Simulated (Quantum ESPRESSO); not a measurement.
## FeSb: which magnetic order is lowest

Aim: find out which collinear order of FeSb costs least.

Program: Quantum ESPRESSO 7.5. Level of theory: PBE; plane waves with GBRV 1.5 PBE potentials, no spin-orbit coupling. Results are calculated unless marked as measured.

Most raw output is cut from this account.

The database entry behind the starting cell differs from later determinations by our own check (0.1 to 0.3 % short, probably kX units), so it need not match the best structure at ambient conditions.

### Step 1. Set-up

The structure is hexagonal, space group P6_3/mmc (No. 194). Conventional cell: a = 4.060 Å, b = 4.060 Å, c = 5.130 Å, α = 90.00°, β = 90.00°, γ = 120.00°. Nearest to Fe lie 2 Fe at 2.56 Å and 6 Sb at 2.67 Å. Nearest to Sb lie 6 Fe at 2.67 Å. Farther neighbours are not listed.

Structure file:

```cif
data_structure
_symmetry_space_group_name_H-M 'P6_3/mmc'
_symmetry_Int_Tables_number 194
_cell_length_a 4.0600
_cell_length_b 4.0600
_cell_length_c 5.1300
_cell_angle_alpha 90.000
_cell_angle_beta 90.000
_cell_angle_gamma 120.000
_cell_volume 73.23
loop_
_atom_site_label
_atom_site_type_symbol
_atom_site_symmetry_multiplicity
_atom_site_Wyckoff_symbol
_atom_site_fract_x
_atom_site_fract_y
_atom_site_fract_z
_atom_site_occupancy
Fe1 Fe 2 a 0.00000 0.00000 0.00000 1
Sb1 Sb 2 c 0.33333 0.66667 0.25000 1
```

The cell comes from the Crystallography Open Database.

### Step 2. Run 1 (ferro ++)

The signs are those of the starting moments on the seeded atoms, the atoms that are given a moment.

pw.in reads:

```
&CONTROL
  calculation = 'scf'
  prefix = 'pwscf'
  outdir = './tmp'
  pseudo_dir = './pseudo'
  disk_io = 'nowf'
/
&SYSTEM
  ibrav = 0
  celldm(1) = 8
  nat = 4
  ntyp = 2
  ecutwfc = 40
  ecutrho = 280
  nbnd = 43
  occupations = 'smearing'
  smearing = 'fd'
  degauss = 0.00367493
  nspin = 2
  starting_magnetization(1) = 0.175
  starting_magnetization(2) = 0
/
&ELECTRONS
  conv_thr = 8d-09
  electron_maxstep = 150
  mixing_beta = 0.3
/
ATOMIC_SPECIES
Fe     55.8450 fe_pbe_v1.5.uspp.F.UPF
Sb    121.7600 sb_pbe_v1.4.uspp.F.UPF
CELL_PARAMETERS alat
   0.9590360082476    0.0000000000000    0.0000000000000
  -0.4795180041238    0.8305495462947    0.0000000000000
   0.0000000000000    0.0000000000000    1.2117868774163
ATOMIC_POSITIONS crystal
Fe      0.0000000000    0.0000000000    0.0000000000
Fe      0.0000000000    0.0000000000    0.5000000000
Sb      0.3333333333    0.6666666667    0.2500000000
Sb      0.6666666667    0.3333333333    0.7500000000
K_POINTS automatic
10 10 6 0 0 0
```

Launch:

```sh
$ OMP_NUM_THREADS=1 mpirun -n 4 pw.x -nk 4 -in pw.in > pw.out
```

Run time: 48 s. Hardware: 4 MPI ranks of Intel Xeon Platinum 8488C (Sapphire Rapids), shared host; peak memory 0.59 GiB.

Spin moment in the atom's sphere by atom:

| atom | spin moment in the atom's sphere (μB) |
| --- | --- |
| Fe1 | 1.72 |
| Fe2 | 1.72 |
| Sb3 | -0.07 |
| Sb4 | -0.07 |

Numbers from this step:

| Item | Value |
| --- | --- |
| smearing term TS | 0.04048 eV |
| magnetization | 3.171 μB |
| absolute magnetization | 3.851 μB |
| final state | ferromagnetic |

Spin density in the ac plane at fractional y = 0.000, with atoms of Fe within 0.2 Å of it.

Ten even steps from '_' (0.0 e/Å³) to '@' (3.4 e/Å³), each cell a mean:
```
##--____________________::**
....______________________..
____________________________
____________________________
____________________________
____________________________
....____________________....
%%--____________________::##
@@==____________________::%%
==::____________________..--
____________________________
____________________________
____________________________
____________________________
____________________________
++::____________________..==
@@==____________________::%%
```
Columns run along a (4.1 Å), rows up along c (5.1 Å). Atoms in or near the plane, at fractional coordinates: Fe at (0.00, 0.00), Fe at (0.00, 0.50).

Valence density in the ac plane at fractional y = 0.000, with atoms of Fe within 0.2 Å of it. It is the smooth field of the valence electrons, not physical close to the nuclei.

Values in e/Å³, 17 rows by 14 columns, each cell a mean:
```
21 10  2  0  0  0  0  0  0  0  0  1  6 19
 7  3  1  0  0  0  0  0  0  0  0  1  2  6
 1  1  0  0  0  0  0  0  0  0  0  0  0  1
 0  0  0  0  0  0  0  0  0  0  0  0  0  0
 0  0  0  0  0  0  0  0  0  0  0  0  0  0
 1  1  0  0  0  0  0  0  0  0  0  0  1  1
 7  3  1  0  0  0  0  0  0  0  0  1  2  6
22 12  2  0  0  0  0  0  0  0  0  1  7 20
22 14  2  0  0  0  0  0  0  0  0  1  9 22
14  6  1  0  0  0  0  0  0  0  0  1  4 12
 2  1  0  0  0  0  0  0  0  0  0  0  1  2
 1  0  0  0  0  0  0  0  0  0  0  0  0  0
 0  0  0  0  0  0  0  0  0  0  0  0  0  0
 1  0  0  0  0  0  0  0  0  0  0  0  0  1
 3  1  1  0  0  0  0  0  0  0  0  0  1  2
16  7  1  0  0  0  0  0  0  0  0  1  4 14
21 15  2  0  0  0  0  0  0  0  0  1  9 22
```
Columns run along a (4.1 Å), rows up along c (5.1 Å). Atoms in or near the plane, at fractional coordinates: Fe at (0.00, 0.00), Fe at (0.00, 0.50).

### Step 3. Run 2, typed as antiferro +−

pw.in: that of step 2 with these lines changed.

```diff
@@ -11,6 +11,6 @@
   nat = 4
-  ntyp = 2
+  ntyp = 3
   ecutwfc = 40
   ecutrho = 280
-  nbnd = 43
+  nbnd = 41
   occupations = 'smearing'
@@ -20,3 +20,4 @@
   starting_magnetization(1) = 0.175
-  starting_magnetization(2) = 0
+  starting_magnetization(2) = -0.175
+  starting_magnetization(3) = 0
 /
@@ -28,3 +29,4 @@
 ATOMIC_SPECIES
-Fe     55.8450 fe_pbe_v1.5.uspp.F.UPF
+Fe1    55.8450 fe_pbe_v1.5.uspp.F.UPF
+Fe2    55.8450 fe_pbe_v1.5.uspp.F.UPF
 Sb    121.7600 sb_pbe_v1.4.uspp.F.UPF
@@ -35,4 +37,4 @@
 ATOMIC_POSITIONS crystal
-Fe      0.0000000000    0.0000000000    0.0000000000
-Fe      0.0000000000    0.0000000000    0.5000000000
+Fe1     0.0000000000    0.0000000000    0.0000000000
+Fe2     0.0000000000    0.0000000000    0.5000000000
 Sb      0.3333333333    0.6666666667    0.2500000000
```

Wall time 73 s (4 MPI ranks); peak memory 0.63 GiB; 4.8 min of CPU time.

Spin moment in the atom's sphere by atom:

| atom | spin moment in the atom's sphere (μB) |
| --- | --- |
| Fe1 | 1.38 |
| Fe2 | -1.38 |
| Sb3 | 0.00 |
| Sb4 | 0.00 |

This step gave:

| Property | Result |
| --- | --- |
| smearing term TS | 0.05139 eV |
| magnetization | 0 μB |
| absolute magnetization | 3.029 μB |
| final state | antiferromagnetic |

Spin density in the ac plane at fractional y = 0.000, with atoms of Fe within 0.2 Å of it.

Values in e/Å³, 17 rows by 14 columns, each cell a mean:
```
 1.8  0.9  0.2  0.0  0.0  0.0  0.0  0.0  0.0  0.0  0.0  0.1  0.6  1.7
 0.4  0.3  0.1  0.0  0.0  0.0  0.0  0.0  0.0  0.0  0.0  0.1  0.2  0.4
 0.1  0.1  0.0  0.0  0.0  0.0  0.0  0.0  0.0  0.0  0.0  0.0  0.1  0.1
 0.0  0.0  0.0  0.0  0.0  0.0  0.0  0.0  0.0  0.0  0.0  0.0  0.0  0.0
 0.0  0.0  0.0  0.0  0.0  0.0  0.0  0.0  0.0  0.0  0.0  0.0  0.0  0.0
-0.1 -0.1  0.0  0.0  0.0  0.0  0.0  0.0  0.0  0.0  0.0  0.0 -0.1 -0.1
-0.5 -0.3 -0.1  0.0  0.0  0.0  0.0  0.0  0.0  0.0  0.0 -0.1 -0.3 -0.5
-2.1 -1.0 -0.2  0.0  0.0  0.0  0.0  0.0  0.0  0.0  0.0 -0.1 -0.6 -1.9
-2.5 -1.1 -0.2  0.0  0.0  0.0  0.0  0.0  0.0  0.0  0.0 -0.1 -0.7 -2.2
-1.0 -0.6 -0.2  0.0  0.0  0.0  0.0  0.0  0.0  0.0  0.0 -0.1 -0.4 -1.0
-0.1 -0.1 -0.1  0.0  0.0  0.0  0.0  0.0  0.0  0.0  0.0  0.0 -0.1 -0.2
 0.0  0.0  0.0  0.0  0.0  0.0  0.0  0.0  0.0  0.0  0.0  0.0  0.0  0.0
 0.0  0.0  0.0  0.0  0.0  0.0  0.0  0.0  0.0  0.0  0.0  0.0  0.0  0.0
 0.0  0.0  0.0  0.0  0.0  0.0  0.0  0.0  0.0  0.0  0.0  0.0  0.0  0.0
 0.2  0.2  0.1  0.0  0.0  0.0  0.0  0.0  0.0  0.0  0.0  0.1  0.1  0.2
 1.2  0.7  0.2  0.0  0.0  0.0  0.0  0.0  0.0  0.0  0.0  0.1  0.5  1.2
 2.6  1.2  0.2  0.0  0.0  0.0  0.0  0.0  0.0  0.0  0.0  0.1  0.7  2.3
```
Columns run along a (4.1 Å), rows up along c (5.1 Å). Atoms in or near the plane, at fractional coordinates: Fe at (0.00, 0.00), Fe at (0.00, 0.50).

Valence density in the ac plane at fractional y = 0.000, with atoms of Fe within 0.2 Å of it. It is the smooth field of the valence electrons, not physical close to the nuclei.

Ten steps, logarithmic in the rise over the least value, from '0' (0 e/Å³) to '9' (22 e/Å³), each cell a mean:
```
98410000001379
75210000000247
32100000000112
11000000000011
11000000000011
32100000000123
75310000000247
98410000001379
98510000001379
97310000001268
53100000000134
21000000000011
11000000000001
21100000000012
54200000000135
97410000001369
99510000001489
```
Columns run along a (4.1 Å), rows up along c (5.1 Å). Atoms in or near the plane, at fractional coordinates: Fe at (0.00, 0.00), Fe at (0.00, 0.50).

### Step 4. Run 3, typed as antiferro q=(0,1/2,0) +−+−

The cell is doubled to 8 atoms to hold this order. The wavevector q is in fractions of the reciprocal vectors of the crystal's primitive cell, as the cells of these inputs are built from it; moments change sign between cells as cos(2π q·R).

pw.in reads:

```
&CONTROL
  calculation = 'scf'
  prefix = 'pwscf'
  outdir = './tmp'
  pseudo_dir = './pseudo'
  disk_io = 'nowf'
/
&SYSTEM
  ibrav = 0
  celldm(1) = 8
  nat = 8
  ntyp = 3
  ecutwfc = 40
  ecutrho = 280
  nbnd = 77
  occupations = 'smearing'
  smearing = 'fd'
  degauss = 0.00367493
  nspin = 2
  starting_magnetization(1) = 0.175
  starting_magnetization(2) = -0.175
  starting_magnetization(3) = 0
/
&ELECTRONS
  conv_thr = 1.6d-08
  electron_maxstep = 150
  mixing_beta = 0.3
/
ATOMIC_SPECIES
Fe1    55.8450 fe_pbe_v1.5.uspp.F.UPF
Fe2    55.8450 fe_pbe_v1.5.uspp.F.UPF
Sb    121.7600 sb_pbe_v1.4.uspp.F.UPF
CELL_PARAMETERS alat
   0.9590360082476    0.0000000000000    0.0000000000000
  -0.9590360082476    1.6610990925895    0.0000000000000
   0.0000000000000    0.0000000000000    1.2117868774163
ATOMIC_POSITIONS crystal
Fe1     0.0000000000    0.0000000000    0.0000000000
Fe2     0.0000000000    0.5000000000    0.0000000000
Fe1     0.0000000000    0.0000000000    0.5000000000
Fe2     0.0000000000    0.5000000000    0.5000000000
Sb      0.3333333333    0.3333333334    0.2500000000
Sb      0.3333333333    0.8333333333    0.2500000000
Sb      0.6666666667    0.1666666666    0.7500000000
Sb      0.6666666667    0.6666666666    0.7500000000
K_POINTS automatic
10 5 6 0 0 0
```

It took 3.9 min on 4 MPI ranks; peak memory 1.4 GiB.

Spin moment in the atom's sphere by atom:

| atom | spin moment in the atom's sphere (μB) |
| --- | --- |
| Fe1 | 1.94 |
| Fe2 | -1.94 |
| Fe3 | 1.94 |
| Fe4 | -1.94 |
| Sb5 | 0.02 |
| Sb6 | -0.02 |
| Sb7 | -0.02 |
| Sb8 | 0.02 |

This step gave:

* smearing term TS: 0.06308 eV
* magnetization: 0 μB
* absolute magnetization: 8.539 μB
* final state: antiferromagnetic

### Step 5. Run 4 (antiferro q=(0,0,1/2) +−+−)

This order needs a doubled cell of 8 atoms.

pw.in reads:

```
&CONTROL
  calculation = 'scf'
  prefix = 'pwscf'
  outdir = './tmp'
  pseudo_dir = './pseudo'
  disk_io = 'nowf'
/
&SYSTEM
  ibrav = 0
  celldm(1) = 8
  nat = 8
  ntyp = 3
  ecutwfc = 40
  ecutrho = 280
  nbnd = 77
  occupations = 'smearing'
  smearing = 'fd'
  degauss = 0.00367493
  nspin = 2
  starting_magnetization(1) = 0.175
  starting_magnetization(2) = -0.175
  starting_magnetization(3) = 0
/
&ELECTRONS
  conv_thr = 1.6d-08
  electron_maxstep = 150
  mixing_beta = 0.3
/
ATOMIC_SPECIES
Fe1    55.8450 fe_pbe_v1.5.uspp.F.UPF
Fe2    55.8450 fe_pbe_v1.5.uspp.F.UPF
Sb    121.7600 sb_pbe_v1.4.uspp.F.UPF
CELL_PARAMETERS alat
   0.9590360082476    0.0000000000000    0.0000000000000
  -0.4795180041238    0.8305495462947    0.0000000000000
   0.0000000000000    0.0000000000000    2.4235737548326
ATOMIC_POSITIONS crystal
Fe1     0.0000000000    0.0000000000    0.0000000000
Fe2     0.0000000000    0.0000000000    0.5000000000
Fe1     0.0000000000    0.0000000000    0.2500000000
Fe2     0.0000000000    0.0000000000    0.7500000000
Sb      0.3333333333    0.6666666667    0.1250000000
Sb      0.3333333333    0.6666666667    0.6250000000
Sb      0.6666666667    0.3333333333    0.3750000000
Sb      0.6666666667    0.3333333333    0.8750000000
K_POINTS automatic
10 10 3 0 0 0
```

It took 2.2 min on 4 MPI ranks; peak memory 1 GiB.

This step gave:

```
smearing term TS       : 0.08230 eV
magnetization          : 0 μB
absolute magnetization : 7.453 μB
final state            : antiferromagnetic
largest moment         : 1.691 μB
```

### Step 6. Run 5, typed as antiferro q=(0,1/2,0) +−−+

The cell is doubled to 8 atoms to hold this order.

pw.in reads:

```
&CONTROL
  calculation = 'scf'
  prefix = 'pwscf'
  outdir = './tmp'
  pseudo_dir = './pseudo'
  disk_io = 'nowf'
/
&SYSTEM
  ibrav = 0
  celldm(1) = 8
  nat = 8
  ntyp = 3
  ecutwfc = 40
  ecutrho = 280
  nbnd = 77
  occupations = 'smearing'
  smearing = 'fd'
  degauss = 0.00367493
  nspin = 2
  starting_magnetization(1) = 0.175
  starting_magnetization(2) = -0.175
  starting_magnetization(3) = 0
/
&ELECTRONS
  conv_thr = 1.6d-08
  electron_maxstep = 150
  mixing_beta = 0.3
/
ATOMIC_SPECIES
Fe1    55.8450 fe_pbe_v1.5.uspp.F.UPF
Fe2    55.8450 fe_pbe_v1.5.uspp.F.UPF
Sb    121.7600 sb_pbe_v1.4.uspp.F.UPF
CELL_PARAMETERS alat
   0.9590360082476    0.0000000000000    0.0000000000000
  -0.9590360082476    1.6610990925895    0.0000000000000
   0.0000000000000    0.0000000000000    1.2117868774163
ATOMIC_POSITIONS crystal
Fe1     0.0000000000    0.0000000000    0.0000000000
Fe2     0.0000000000    0.5000000000    0.0000000000
Fe2     0.0000000000    0.0000000000    0.5000000000
Fe1     0.0000000000    0.5000000000    0.5000000000
Sb      0.3333333333    0.3333333334    0.2500000000
Sb      0.3333333333    0.8333333333    0.2500000000
Sb      0.6666666667    0.1666666666    0.7500000000
Sb      0.6666666667    0.6666666666    0.7500000000
K_POINTS automatic
10 5 6 0 0 0
```

Elapsed: 4.8 min, on 4 MPI ranks; peak memory 1.4 GiB.

Read from the output:

* smearing term TS: 0.09426 eV
* magnetization: 0 μB
* absolute magnetization: 8.05 μB
* final state: antiferromagnetic
* largest moment: 1.809 μB

### Step 7. Start 6: no spin polarisation

pw.in reads:

```
&CONTROL
  calculation = 'scf'
  prefix = 'pwscf'
  outdir = './tmp'
  pseudo_dir = './pseudo'
  disk_io = 'nowf'
/
&SYSTEM
  ibrav = 0
  celldm(1) = 8
  nat = 4
  ntyp = 2
  ecutwfc = 40
  ecutrho = 280
  nbnd = 41
  occupations = 'smearing'
  smearing = 'fd'
  degauss = 0.00367493
/
&ELECTRONS
  conv_thr = 8d-09
  electron_maxstep = 150
  mixing_beta = 0.3
/
ATOMIC_SPECIES
Fe     55.8450 fe_pbe_v1.5.uspp.F.UPF
Sb    121.7600 sb_pbe_v1.4.uspp.F.UPF
CELL_PARAMETERS alat
   0.9590360082476    0.0000000000000    0.0000000000000
  -0.4795180041238    0.8305495462947    0.0000000000000
   0.0000000000000    0.0000000000000    1.2117868774163
ATOMIC_POSITIONS crystal
Fe      0.0000000000    0.0000000000    0.0000000000
Fe      0.0000000000    0.0000000000    0.5000000000
Sb      0.3333333333    0.6666666667    0.2500000000
Sb      0.6666666667    0.3333333333    0.7500000000
K_POINTS automatic
10 10 6 0 0 0
```

Elapsed: 18 s, on 4 MPI ranks; peak memory 0.47 GiB.

Read from the output:

```
smearing term TS : 0.06157 eV
final state      : non-magnetic (no spin polarisation)
```

### Step 8. Ranking

An order is kept where moments of 0.15 μB or more survive with the typed signs; meshes match where a doubled cell samples the same k points as the first cell.

Orders:

| start | final state | typed order kept | energy over the lowest (meV a seeded atom) | largest site moment (μB) | net moment (μB a cell of the first run) | mesh matched | CPU time (s) |
| --- | --- | --- | --- | --- | --- | --- | --- |
| ferro ++ | ferromagnetic | yes | 58.35 | 1.719 | 3.171 | yes | 191 |
| antiferro +- | antiferromagnetic | yes | 228 | 1.378 | 0.001511 | yes | 289 |
| antiferro q=(0,1/2,0) +-+- | antiferromagnetic | yes | 0 | 1.944 | 0 | yes | 923.8 |
| antiferro q=(0,0,1/2) +-+- | antiferromagnetic | yes | 114.7 | 1.691 | 0 | yes | 534.6 |
| antiferro q=(0,1/2,0) +--+ | antiferromagnetic | yes | 193.8 | 1.809 | 0.002046 | yes | 1154 |
| no spin polarisation | non-magnetic | - | 246.1 | 0 | 0 | yes | 70.69 |

### Step 9. Outcome

```yaml
lowest_state_found: antiferromagnetic (from antiferro q=(0,1/2,0) +-+-)
largest_site_moment: 1.94 μB
next_state_with_moments: ferromagnetic, 58.3 meV a seeded atom higher
state_without_moments: 246 meV a seeded atom higher
```

**Reading.** This is the lowest of 6 collinear or spinless starts, no proof of the ground state.

[Logs and program files are shortened in this print: banners, set-up blocks, solver, clock and traceback lines can be left out without a mark of their own.]

[Logs are printed without paths, hosts, clocks, repeated set-up lines and the standing remarks that a program may print on its own settings, such as how far it seeks lower states.]

[Hosts, paths, dates, database ids (printed as entryN), source tags and the programs' standing remarks are cut or masked in the printed files.]

[Where a cell is said to come from a database of computed structures, the database is the Materials Project.]
